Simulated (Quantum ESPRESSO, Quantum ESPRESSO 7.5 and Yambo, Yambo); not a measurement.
# FeS2 (Marcasite): G0W0 on several meshes in Yambo

Aim: the GW shift of FeS2 (Marcasite) against the k mesh.

Main program and level: Quantum ESPRESSO 7.5 and Yambo 5.3.0; PBE and many-body steps on it, plane waves.

## (1) Set-up

It takes space group Pnnm (No. 58, orthorhombic). The conventional cell has a = 4.445 Å, b = 5.425 Å, c = 3.386 Å, α = 90.00°, β = 90.00°, γ = 90.00°. Fe has 6 S at 2.23 to 2.24 Å nearest. Nearest to S lie 3 Fe at 2.23 to 2.24 Å and 1 S at 2.29 Å. Farther neighbours and most contacts between anions are not listed.

Coordinates:

```cif
data_structure
_symmetry_space_group_name_H-M 'Pnnm'
_symmetry_Int_Tables_number 58
_cell_length_a 4.4446
_cell_length_b 5.4246
_cell_length_c 3.3864
_cell_angle_alpha 90.000
_cell_angle_beta 90.000
_cell_angle_gamma 90.000
_cell_volume 81.65
loop_
_atom_site_label
_atom_site_type_symbol
_atom_site_symmetry_multiplicity
_atom_site_Wyckoff_symbol
_atom_site_fract_x
_atom_site_fract_y
_atom_site_fract_z
_atom_site_occupancy
Fe1 Fe 2 a 0.00000 0.00000 0.00000 1
S1 S 4 g 0.20679 0.37484 0.00000 1
```

Geometry: measured (diffraction); atoms relaxed with PBE. The runs that relaxed it are not among those shown.

## (2) Empty states on the mesh, 4×2×4 mesh, 368 bands

This step: Quantum ESPRESSO 7.5; DFT, PBE, plane waves, norm-conserving pseudopotentials.

The sums over transitions need many empty states on a uniform mesh; this step solves for them.

Contents of pw.in:

```
&control
  calculation = 'nscf'
  prefix = 'x'
  outdir = 'o'
  pseudo_dir = 'pseudo'
/
&system
  ibrav = 0
  nat = 6
  ntyp = 2
  ecutwfc = 82.0
  nbnd = 368
  force_symmorphic = .true.
/
&electrons
  conv_thr = 1e-9
  electron_maxstep = 80
  diago_full_acc = .true.
  diago_thr_init = 5e-6
/
ATOMIC_SPECIES
  Fe 55.845 Fe.upf
  S 32.06 S.upf
CELL_PARAMETERS angstrom
  4.4446000000 0.0000000000 0.0000000000
  0.0000000000 5.4246000000 0.0000000000
  0.0000000000 0.0000000000 3.3864000000
ATOMIC_POSITIONS crystal
  Fe 0.0000000000 0.0000000000 0.0000000000
  Fe 0.5000000000 0.5000000000 0.5000000000
  S 0.2067948543 0.3748408759 0.0000000000
  S 0.7932051457 0.6251591241 0.0000000000
  S 0.7067948543 0.1251591241 0.5000000000
  S 0.2932051457 0.8748408759 0.5000000000
K_POINTS automatic
  4 2 4 0 0 0
```

Launch:

```bash
$ OMP_NUM_THREADS=1 mpirun -n 4 pw.x -nk 4 -in pw.in > pw.out
```

What it wrote:

```text
Program PWSCF v.7.5 starts

     This program is part of the open-source Quantum ESPRESSO suite
     for quantum simulation of materials; please cite
         "P. Giannozzi et al., J. Phys.:Condens. Matter 21 395502 (2009);
         "P. Giannozzi et al., J. Phys.:Condens. Matter 29 465901 (2017);
         "P. Giannozzi et al., J. Chem. Phys. 152 154105 (2020);
     in publications or presentations arising from this work. More details at

     Atomic positions and unit cell read from directory:
     o/x.save/

     Message from routine setup:
[...]
k = 0.0000 0.0000-0.6562 (  6922 PWs)   bands (ev):

[...]
[... 34 further rows ...]
   143.9269 143.9269 144.8579 144.8579 144.9693 144.9693 145.6847 145.6847
   147.1222 147.1222 147.1392 147.1392 147.4740 147.4740 148.0483 148.0484

          k = 0.0000-0.4097 0.0000 (  6878 PWs)   bands (ev):

     [... further k-points ...]

     highest occupied, lowest unoccupied level (ev):    12.4718   13.2950

     XML data file, pseudopotentials, collected wavefunctions

=------------------------------------------------------------------------------=
   JOB DONE.
=------------------------------------------------------------------------------=
```

Wall time 3.4 min (4 MPI ranks of Arm Neoverse V1, shared host); peak memory 1.1 GiB; 14 min of CPU time.

This step gave:

* gap: 0.8232 eV
* k of the valence top: 0.25, 0, 0.25
* k of the conduction bottom: 0, -0.5, -0.5
* least direct gap: 1.173 eV
* k points computed: 18
* lowest point of the top converged band, above the valence top: 133.3389 eV

On this mesh the gap is 0.823 eV.

The density comes from a self-consistent run that is not shown.

## (3) Conversion and set-up

This step: Yambo 5.3.0; conversion and set-up on PBE, plane waves, norm-conserving pseudopotentials.

The states are converted to the many-body program's format and the q mesh is built.

Launch:

```bash
$ (cd o/x.save; p2y > p2y.log; mv SAVE ../..); yambo > setup.log
```

What it wrote:

```text
 Yambo, version 5.3.0

 [02] CORE Variables Setup
 =========================

  [02.01] Unit cells
  ==================

  Cell kind             :  Unknown
  Atoms in the cell     :  Fe  S
  number of Fe atoms    :  2
  number of S  atoms    :   4

  List of atomic masses
  Mass of Fe    :  55.84500
  Mass of S     :  32.06000

  List of atomic coordinates    : [cc]
  Fe1       :  0.000000  0.000000  0.000000  order 1
  Fe2       :  4.199538  5.125504  3.199684  order 2
  S1       :  1.736886  3.842497  0.000000  order 3
  S2       :  6.662191  6.408511  0.000000  order 4
[...]
K/Q-points units:
 rlu = crystal or reduced units; cc = cartesian coordinates; iku = interal k-units

 Q [ 1]         [rlu]:  0.000000  0.000000  0.000000
 Q [ 2]         [rlu]:  0.000000  0.000000  0.250000
 Q [ 3]         [rlu]:  0.000000  0.000000 -0.500000
[...]
Q [ 8]         [rlu]:  0.250000  0.000000  0.250000
 Q [ 9]         [rlu]:  0.250000  0.000000 -0.500000
 Q [10]         [rlu]:  0.250000 -0.500000  0.000000
     [... 6 further rows ...]
 Q [17]         [rlu]: -0.500000 -0.500000  0.250000
 Q [18]         [rlu]: -0.500000 -0.500000 -0.500000

  [03.01] X indexes
  =================

   [03.01.01] Sigma indexes
   ========================

 [06] Game Over & Game summary
```

## (4) 4×2×4

G0W0 replaces the xc potential by the self-energy, built once from these orbitals. Only a window of levels is corrected, while the sums run over the empty bands that the input names.

This step: G0W0 on PBE, plane waves, norm-conserving pseudopotentials.

Contents of gw2.in:

```
HF_and_locXC
gw0
dyson
ppa
em1d
rim_cut
RandQpts= 1000000
RandGvec= 1 RL
EXXRLvcs= 82 Ry
VXCRLvcs= 328 Ry
Chimod= "HARTREE"
% BndsRnXp
 1 | 166 |
%
NGsBlkXp= 10 Ry
% LongDrXp
 1 | 1 | 1 |
%
% GbndRnge
 1 | 166 |
%
DysSolver= "n"
ExtendOut
PPAPntXp= 27.21138 eV
% QPkrange
 8 | 8 | 27 | 30 |
 6 | 6 | 27 | 30 |
 1 | 1 | 27 | 30 |
%
```

Launch:

```bash
$ OMP_NUM_THREADS=2 mpirun -n 2 yambo -F gw2.in -J gw2 -C gw2 > gw2.log
```

What it wrote:

```text
 Yambo, version 5.3.0

 [02] CORE Variables Setup
 =========================

  [... cell, symmetries and grids as in the set-up ...]

  [02.05] Energies & Occupations
  ==============================

  [X] === General ===
  [X] Electronic Temperature                        :  0.000000  0.000000 [eV K]
  [X] Bosonic    Temperature                        :  0.000000  0.000000 [eV K]
  [X] Finite Temperature mode                       : no
  [X] El. density                                   :  0.68588E+24 [cm-3]
  [X] Fermi Level                                   :  12.47180 [eV]

  [X] === Gaps and Widths ===
  [X] Conduction Band Min                           :  0.823245 [eV]
  [X] Valence Band Max                              :  0.000000 [eV]
  [X] Filled Bands                                  :  28
  [X] Empty Bands                                   :    29   368
  [X] Direct Gap                                    :  1.173163 [eV]
  [X] Direct Gap localized at k                     :   6
  [X] Indirect Gap                                  :  0.823245 [eV]
  [X] Indirect Gap between kpts                     :   8   6
  [X] Last valence band width                       :  0.892804 [eV]
  [X] 1st conduction band width                     :  0.975333 [eV]

 [03] Transferred momenta grid and indexing
 ==========================================

 IBZ Q-points                                      :  18
 BZ  Q-points                                      :   32

 K/Q-points units:
 rlu = crystal or reduced units; cc = cartesian coordinates; iku = interal k-units

 Q [ 1]         [rlu]:  0.000000  0.000000  0.000000
 Q [ 2]         [rlu]:  0.000000  0.000000  0.250000
 Q [ 3]         [rlu]:  0.000000  0.000000 -0.500000
 Q [ 4]         [rlu]:  0.000000 -0.500000  0.000000
 Q [ 5]         [rlu]:  0.000000 -0.500000  0.250000
 Q [ 6]         [rlu]:  0.000000 -0.500000 -0.500000
 Q [ 7]         [rlu]:  0.250000  0.000000  0.000000
 Q [ 8]         [rlu]:  0.250000  0.000000  0.250000
 Q [ 9]         [rlu]:  0.250000  0.000000 -0.500000
 Q [10]         [rlu]:  0.250000 -0.500000  0.000000
     [... 6 further rows ...]
 Q [17]         [rlu]: -0.500000 -0.500000  0.250000
 Q [18]         [rlu]: -0.500000 -0.500000 -0.500000

 [04] Coloumb potential Random Integration (RIM)
 ===============================================

  [04.01] RIM initialization
  ==========================

  * Diagonal components only detected *

  8 x (sBL volume)        :  0.112550 [a.u.]
  sBZ random points       :  1000000
  Points outside the sBZ  :   7992674
  RL volume               :  0.450199 [a.u.]
  Integrated volume       :  0.450611 [a.u.]

  [04.02] RIM integrals
  =====================

  Gamma point sphere radius             :  0.087579 [a.u.]
  Points outside the sphere             :   799977
  [Int_sBZ(q=0) 1/q^2]*(Vol_sBZ)^(-1/3) =:  7.519710
                                 should be <:  7.795600

  Summary of Coulomb integrals for non-metallic bands |Q|[au] RIM/Bare

  Q [1] 0.100000E-4 0.964610 * Q [7] 0.187020 0.872515
  Q [2] 0.245461 1.041070 * Q [4] 0.306467 1.163903
  Q [8] 0.308590 1.012540 * Q [10] 0.359024 1.081561
  Q [13] 0.374040 0.969935 * Q [5] 0.392649 1.085503
  Q [11] 0.434913 1.050814 * Q [14] 0.447389 0.993406
  Q [16] 0.483558 1.017768 * Q [3] 0.490922 1.016754
  Q [9] 0.525339 1.011772 * Q [17] 0.542291 1.015716
  Q [6] 0.578728 1.024605 * Q [12] 0.608197 1.019086
  Q [15] 0.617180 1.004442 * Q [18] 0.689081 1.010257

 [05] Dipoles
 ============

  [05.01] Setup: observables and procedures
  =========================================

  [WARNING] [x,Vnl] slows the Dipoles computation. To neglect it rename the ns.kb_pp file

 [06] Dynamic Dielectric Matrix (PPA)
 ====================================

 [WR./gw2//ndb.pp]---------------------------------------------------------------
  Brillouin Zone Q/K grids (IBZ/BZ)                :   18   32   18   32
  RL vectors                                       :   8565 [WF]
  Coulomb cutoff potential                         : none
  Electronic Temperature                           :  0.000000 [K]
  Bosonic    Temperature                           :  0.000000 [K]
  PPA    diel. fun.  energies                      : Perdew, Burke & Ernzerhof(X)+Perdew, Burke & Ernzerhof(C)
  wavefunctions                                    : Perdew, Burke & Ernzerhof(X)+Perdew, Burke & Ernzerhof(C)
  Global Gauge                                     : length
  X matrix size                                    :  301
  X band range                                     :    1  166
  X e/h energy range                               : -1.000000 -1.000000 [eV]
  X Time ordering                                  : R
  X Hxc Kernel                                     : HARTREE
  X Drude frequency                                :  0.000000  0.000000
  X poles                                          :  100.0000 [o/o]
  RL vectors in the sum                            :   8565
  [r,Vnl] included                                 : yes
  Field direction                                  :  0.577350E-5  0.577350E-5  0.577350E-5
  BZ energy Double Grid                            : no
  BZ energy DbGd points                            : 0
  BZ Q point size factor                           : -1.000000
  X Optical Averaged directions                    : none

 [07] Local Exchange-Correlation + Non-Local Fock
 ================================================

 [VXC] Plane waves :   55335
 [EXS] Plane waves :   6915

 QP @ state[ 1 ] K range:  1  1
 QP @ state[ 1 ] b range:  27  30
 QP @ state[ 2 ] K range:   6   6
 QP @ state[ 2 ] b range:  27  30
 QP @ state[ 3 ] K range:   8   8
 QP @ state[ 3 ] b range:  27  30

 [xc] Functional : Perdew, Burke & Ernzerhof(X)+Perdew, Burke & Ernzerhof(C)
 [xc] LIBXC used to calculate xc functional
  PP Number of Atomic Species                      :  2
  NLCC RL compoments                               :   55335
  PP Number of Atomic Species                      :  2
  NLCC RL compoments                               :   55335

 [xc] E_xc :  -35.06970 [Ha]
      E_xc :  -70.13940 [Ry]

  Local XC kind (lXC) : Perdew, Burke & Ernzerhof(X)+Perdew, Burke & Ernzerhof(C)
  Non-Local XC kind (nlXC) : Hartree-Fock

  Corrections @ K [1] :  [eV]
 <27|nlXC|27> = -30.40537 -0.99490E-17 <27|lXC|27> = -26.41995  0.18862E-15
 <28|nlXC|28> = -27.59654  0.31428E-17 <28|lXC|28> = -25.61536 -0.43483E-18
 <29|nlXC|29> = -9.826353 -0.39158E-17 <29|lXC|29> = -13.31024 -0.18882E-15
 <30|nlXC|30> = -22.31528 -0.41408E-17 <30|lXC|30> = -26.68000 -0.94250E-16

  Corrections @ K [6] :  [eV]
 <27|nlXC|27> = -32.48619  0.16300E-16 <27|lXC|27> = -27.06333  0.92565E-20
 <28|nlXC|28> = -32.48553  0.29126E-16 <28|lXC|28> = -27.06353 -0.47083E-16
[...]
Corrections @ K [8] :  [eV]
[...]
<28|nlXC|28> = -29.71515  0.76120E-17 <28|lXC|28> = -25.40043 -0.94366E-16
 <29|nlXC|29> = -17.79791 -0.22335E-17 <29|lXC|29> = -23.69270 -0.54884E-20
 <30|nlXC|30> = -18.05437  0.36566E-17 <30|lXC|30> = -23.05141 -0.94222E-16

 [08] Dyson equation: Newton solver
 ==================================

  [08.01] G0W0 (W PPA)
  ====================

  [  GW  ] Bands range     :    1  166
  [GW/PPA] G damping       :  0.100000 [eV]

  QP @ state[ 1 ] K range:  1  1
  QP @ state[ 1 ] b range:  27  30
  QP @ state[ 2 ] K range:   6   6
  QP @ state[ 2 ] b range:  27  30
  QP @ state[ 3 ] K range:   8   8
  QP @ state[ 3 ] b range:  27  30

   Sc/G bands                                       :    1  166
   Sc/G damping                                     :  0.100000 ev
   Sc bands terminator                              : no
   Sx RL components                                 :   6915

   QP @ state[ 1 ] K range                          :  1  1
   QP @ state[ 1 ] b range                          :  27  30
   QP @ state[ 2 ] K range                          :   6   6
   QP @ state[ 2 ] b range                          :  27  30
   QP @ state[ 3 ] K range                          :   8   8
   QP @ state[ 3 ] b range                          :  27  30
   GF energies kind                                 : Perdew, Burke & Ernzerhof(X)+Perdew, Burke & Ernzerhof(C)
   GF WF`s kind                                     : Perdew, Burke & Ernzerhof(X)+Perdew, Burke & Ernzerhof(C)
   Xs energies kind                                 : Perdew, Burke & Ernzerhof(X)+Perdew, Burke & Ernzerhof(C)
   Xs WF`s kind                                     : Perdew, Burke & Ernzerhof(X)+Perdew, Burke & Ernzerhof(C)

 [11] Game Over & Game summary
```

Numbers from this step:

```
G0W0 gap on the points computed              : 0.3015 eV
starting gap on the mesh                     : 0.8232 eV
k of the valence top                         : 0.25, 0, 0.25
k of the conduction bottom                   : 0, 0, 0
least direct G0W0 gap on the computed points : 0.6448 eV
Z at the valence top                         : 0.7206
Z at the conduction bottom                   : 0.7840
```

The gap on the mesh goes from 0.82 eV to 0.30 eV, a correction of −0.52 eV.

## (5) Empty states on the mesh, 2×2×2 mesh, 166 bands

This step: Quantum ESPRESSO 7.5; DFT, PBE, plane waves, norm-conserving pseudopotentials.

Edit pw.in of step 2 so:

```diff
@@ -11,3 +11,3 @@
   ecutwfc = 82.0
-  nbnd = 368
+  nbnd = 166
   force_symmorphic = .true.
@@ -35,2 +35,2 @@
 K_POINTS automatic
-  4 2 4 0 0 0
+  2 2 2 0 0 0
```

Launch:

```bash
$ OMP_NUM_THREADS=1 mpirun -n 4 pw.x -nk 4 -in pw.in > pw.out
```

What it wrote:

```text
[banner, memory and clock lines left out]
Program PWSCF v.7.5 starts

     Atomic positions and unit cell read from directory:
     o/x.save/

     Message from routine setup:
     using ibrav=0 with symmetry is DISCOURAGED, use correct ibrav instead

     G-vector sticks info

     bravais-lattice index     =            0
     lattice parameter (alat)  =       8.3991  a.u.
     unit-cell volume          =     550.9793 (a.u.)^3
     number of atoms/cell      =            6
     number of atomic types    =            2
     number of electrons       =        56.00
[...]
[... 9 further rows ...]
[...]
80.3859  80.3859  81.3008  81.3008  82.4297  82.4297

          k = 0.0000-0.4097 0.0000 (  6878 PWs)   bands (ev):

[...]
41.3639  41.3639  41.5615  41.5615  44.2563  44.2563  45.3034  45.3034
     [... 9 further rows ...]
    76.7960  76.7960  77.6349  77.6349  78.2490  78.2490  78.6725  78.6725
    79.2246  79.2246  80.7772  80.7772  81.4375  81.4375

          k = 0.0000-0.4097-0.6562 (  6928 PWs)   bands (ev):

     [... further k-points ...]

     highest occupied, lowest unoccupied level (ev):    12.3537   13.2950

     XML data file, pseudopotentials, collected wavefunctions
```

Elapsed: 24 s, on 4 MPI ranks; peak memory 0.63 GiB; 94 s of CPU time.

Numbers from this step:

| Quantity | Value |
| --- | --- |
| gap | 0.9413 eV |
| k of the valence top | -0.5, 0, 0 |
| k of the conduction bottom | 0, -0.5, -0.5 |
| least direct gap | 1.173 eV |
| k points computed | 8 |
| lowest point of the top converged band, above the valence top | 68.2036 eV |

On this mesh the gap is 0.941 eV.

## (6) Conversion and set-up

This step: Yambo 5.3.0; conversion and set-up on PBE, plane waves, norm-conserving pseudopotentials.

Launch:

```bash
$ (cd o/x.save; p2y > p2y.log; mv SAVE ../..); yambo > setup.log
```

What it wrote:

```text
 Yambo, version 5.3.0

 [02] CORE Variables Setup
 =========================

  [02.01] Unit cells
  ==================

  Cell kind             :  Unknown
  Atoms in the cell     :  Fe  S
  number of Fe atoms    :  2
  number of S  atoms    :   4

  List of atomic masses
  Mass of Fe    :  55.84500
  Mass of S     :  32.06000

  List of atomic coordinates    : [cc]
  Fe1       :  0.000000  0.000000  0.000000  order 1
  Fe2       :  4.199538  5.125504  3.199684  order 2
  S1       :  1.736886  3.842497  0.000000  order 3
  S2       :  6.662191  6.408511  0.000000  order 4
[...]
==========================================

 IBZ Q-points                                      :   8
 BZ  Q-points                                      :   8

 K/Q-points units:
 rlu = crystal or reduced units; cc = cartesian coordinates; iku = interal k-units

 Q [1]          [rlu]:  0.000000  0.000000  0.000000
 Q [2]          [rlu]:  0.000000  0.000000 -0.500000
 Q [3]          [rlu]:  0.000000 -0.500000  0.000000
[...]
Q [7]          [rlu]: -0.500000 -0.500000  0.000000
 Q [8]          [rlu]: -0.500000 -0.500000 -0.500000

  [03.01] X indexes
  =================

   [03.01.01] Sigma indexes
   ========================

 [06] Game Over & Game summary
```

[end of part 1 of 2]

[Paths, hosts, dates, memory and timing lines, banners, echoed tables and standing remarks are left out of the program output.]

[Logs are printed without paths, hosts, clocks, repeated set-up lines and the standing remarks that a program may print on its own settings, such as how far it seeks lower states.]

[Runs of the session that timed out or met a known fault of the program may be left out.]

[Hosts, paths, dates, database ids (printed as entryN), source tags and the programs' standing remarks are cut or masked in the printed files.]
